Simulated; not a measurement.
## Magnetic state of NiPt from several starts

Aim: find out whether NiPt carries moments, and which collinear order costs least.

Program: an electronic-structure code. Level of theory: LDA; plane-wave spin-polarised DFT, collinear, default PAW files, self-consistent single point. Results are calculated unless marked as measured.

Report form: the programs' logs are mostly left out.

## (1) Set-up

The structure is tetragonal, space group P4/mmm (No. 123). The conventional cell has a = 2.710 Å, b = 2.710 Å, c = 3.578 Å, α = 90.00°, β = 90.00°, γ = 90.00°. Nearest to Ni lie 8 Pt at 2.62 Å and 4 Ni at 2.71 Å. Pt has 8 Ni at 2.62 Å and 4 Pt at 2.71 Å nearest. Farther neighbours are not listed.

## (2) Start 1: ferro +

The first start has every moment pointing the same way.

File input.yaml:

```yaml
crystal:
  lattice:
    - [2.7099397941, 0.0, 0.0]
    - [0.0, 2.7099397941, 0.0]
    - [0.0, 0.0, 3.57832]
  atoms:
    - { symbol: Ni, position: [0.5, 0.5, 0.5], spin: 1.0 }
    - { symbol: Pt, position: [0.0, 0.0, 0.0] }
magnetization:
  spin_polarized: true
kpoints:
  mp_grid: { grid: [14, 14, 10] }
hamiltonian:
  xc: lda
scf:
  occupations: { method: fermi_dirac, width: 0.1 }
  lower_state_search: "off"
checkpoint:
  write: ground.run
  compress: false
  write_wavefunctions: false
  write_every: 100000
```

On the command line:

```bash
$ dft run input.yaml --threads 2 --pin off --max-ram 5120MiB --backend cpu --events-out ev --progress --plain --runs-dir out
```

Run time: 25 s. Hardware: 2 threads of Arm Neoverse N1, shared host; peak memory 0.44 GiB.

Site moment by atom:

| atom | site moment (μB) |
| --- | --- |
| Ni1 | 0.445 |
| Pt2 | 0.191 |

The run ends ferromagnetic, with moments up to 0.445 μB.

## (3) Run 2 (antiferro q=(1/2,1/2,1/2) +−)

Wavevectors q are in fractions of the reciprocal vectors of the first cell as typed.

Now an order with opposed moments, at the same cutoff and smearing.

The cell is doubled to 4 atoms to hold this order.

input.yaml, the sections that differ from step 2:

```yaml
crystal:
  lattice:
    - [5.4198795882, 0.0, 0.0]
    - [2.7099397941, 2.7099397941, 0.0]
    - [2.7099397941, 0.0, 3.57832]
  atoms:
    - { symbol: Ni, position: [0.75, 0.5, 0.5], spin: 1.0 }
    - { symbol: Ni, position: [0.25, 0.5, 0.5], spin: -1.0 }
    - { symbol: Pt, position: [0.0, 0.0, 0.0] }
    - { symbol: Pt, position: [0.5, 0.0, 0.0] }
kpoints:
  mp_grid: { grid: [13, 13, 13] }
# magnetization, hamiltonian, scf, checkpoint: as in step 2
```

Wall time 38 s (2 threads); peak memory 0.73 GiB; 76 s of CPU time.

The site moment vanishes on all atoms.

The run ends non-magnetic by the rule used here (no moment over 0.15 μB; the largest is 0.000), 1.30 meV an atom above the first run in free energy.

## (4) Start 3: antiferro q=(0,0,1/2) +−

A self-consistent run from these starting moments shows which magnetic state they lead to.

The cell is doubled to 4 atoms to hold this order.

This run holds the same structure in another cell (a 5.420 → 2.710 Å, b 3.832 → 2.710 Å, c 4.489 → 7.157 Å, α 64.7 → 90.0°, β 52.9 → 90.0°, γ 45.0 → 90.0°).

input.yaml, the sections that differ from step 3:

```yaml
crystal:
  lattice:
    - [2.7099397941, 0.0, 0.0]
    - [0.0, 2.7099397941, 0.0]
    - [0.0, 0.0, 7.15664]
  atoms:
    - { symbol: Ni, position: [0.5, 0.5, 0.25], spin: 1.0 }
    - { symbol: Ni, position: [0.5, 0.5, 0.75], spin: -1.0 }
    - { symbol: Pt, position: [0.0, 0.0, 0.0] }
    - { symbol: Pt, position: [0.0, 0.0, 0.5] }
kpoints:
  mp_grid: { grid: [14, 14, 5] }
# magnetization, hamiltonian, scf, checkpoint: as in step 3
```

Run time: 22 s. Hardware: 2 threads; peak memory 0.54 GiB.

The site moment vanishes on all atoms.

The run ends non-magnetic by the rule used here (no moment over 0.15 μB; the largest is 0.000), 0.905 meV an atom above the first run in free energy.

## (5) Start 4: antiferro q=(0,1/2,0) +−

The density is converged from the given moments; the state reached depends on that start.

This order needs a doubled cell of 4 atoms.

This run holds the same structure in another cell (b 2.710 → 5.420 Å, c 7.157 → 3.578 Å).

input.yaml, the sections that differ from step 4:

```yaml
crystal:
  lattice:
    - [2.7099397941, 0.0, 0.0]
    - [0.0, 5.4198795882, 0.0]
    - [0.0, 0.0, 3.57832]
  atoms:
    - { symbol: Ni, position: [0.5, 0.25, 0.5], spin: 1.0 }
    - { symbol: Ni, position: [0.5, 0.75, 0.5], spin: -1.0 }
    - { symbol: Pt, position: [0.0, 0.0, 0.0] }
    - { symbol: Pt, position: [0.0, 0.5, 0.0] }
kpoints:
  mp_grid: { grid: [14, 7, 10] }
# magnetization, hamiltonian, scf, checkpoint: as in step 4
```

The job ended after 37 s (2 threads; peak memory 0.71 GiB).

The run ends non-magnetic by the rule used here (no moment over 0.15 μB; the largest is 0.000), 0.905 meV an atom above the first run in free energy.

## (6) Energies of the orders

Lowest of the starts tried; no proof of the ground state; «order kept» is no where a typed moment turned over or fell under 0.15 μB. Ranking, by row:

| typed order | final state | order kept | energy over the lowest (meV an atom) | energy (meV a magnetic atom) | largest moment (μB) | net moment (μB a cell) | atoms |
| --- | --- | --- | --- | --- | --- | --- | --- |
| ferro + | ferromagnetic | yes | 0 | 0 | 0.445 | 0.622 | 2 |
| antiferro q=(0,1/2,0) +- | non-magnetic | no | 0.905 | 1.811 | 0 | 0 | 4 |
| antiferro q=(0,0,1/2) +- | non-magnetic | no | 0.905 | 1.811 | 0 | 0 | 4 |
| antiferro q=(1/2,1/2,1/2) +- | non-magnetic | no | 1.3 | 2.6 | 0 | 0 | 4 |

## (7) Results

```yaml
lowest_state_found: ferromagnetic (typed ferro +)
largest_site_moment_in_that_state: 0.445 μB
net_moment_a_cell_in_that_state: 0.62 μB
next_state: non-magnetic, 1.81 meV a magnetic atom higher
```

What this shows: Of the runs that finished, the ferromagnetic state from the start «ferro +» lies lowest, with moments up to 0.445 μB, 1.8 meV a magnetic atom below the next, a non-magnetic state. That difference is the free energy gained by forming the moments at this smearing; at zero width it is larger. 3 of 4 starts lost or turned typed moments, so their energies belong to the state reached, not the one typed. These are free energies at a smearing of 0.1 eV.

To bear in mind: The k meshes of the cells are not all equivalent, which blurs small differences. Only free energies at a smearing of 0.1 eV are compared; with states at the Fermi level the differences shift at zero width. Only the starts of this study were tried, which is no proof of the ground state: further patterns and wavevectors are not in the ranking. The cell is a computed entry of a database, at its computed volume; whether it is the phase that this substance takes at low temperature was not checked, so the results belong to this structure alone. The program's own search for lower states was off in the run that this rests on.

[Logs and program files are shortened in this print: banners, set-up blocks, solver, clock and traceback lines can be left out without a mark of their own.]

[Logs are printed without paths, hosts, clocks, repeated set-up lines and the standing remarks that a program may print on its own settings, such as how far it seeks lower states.]

[Hosts, paths, dates, database ids (printed as entryN), source tags and the programs' standing remarks are cut or masked in the printed files.]

[Where a cell is said to come from a database of computed structures, the database is the Materials Project.]
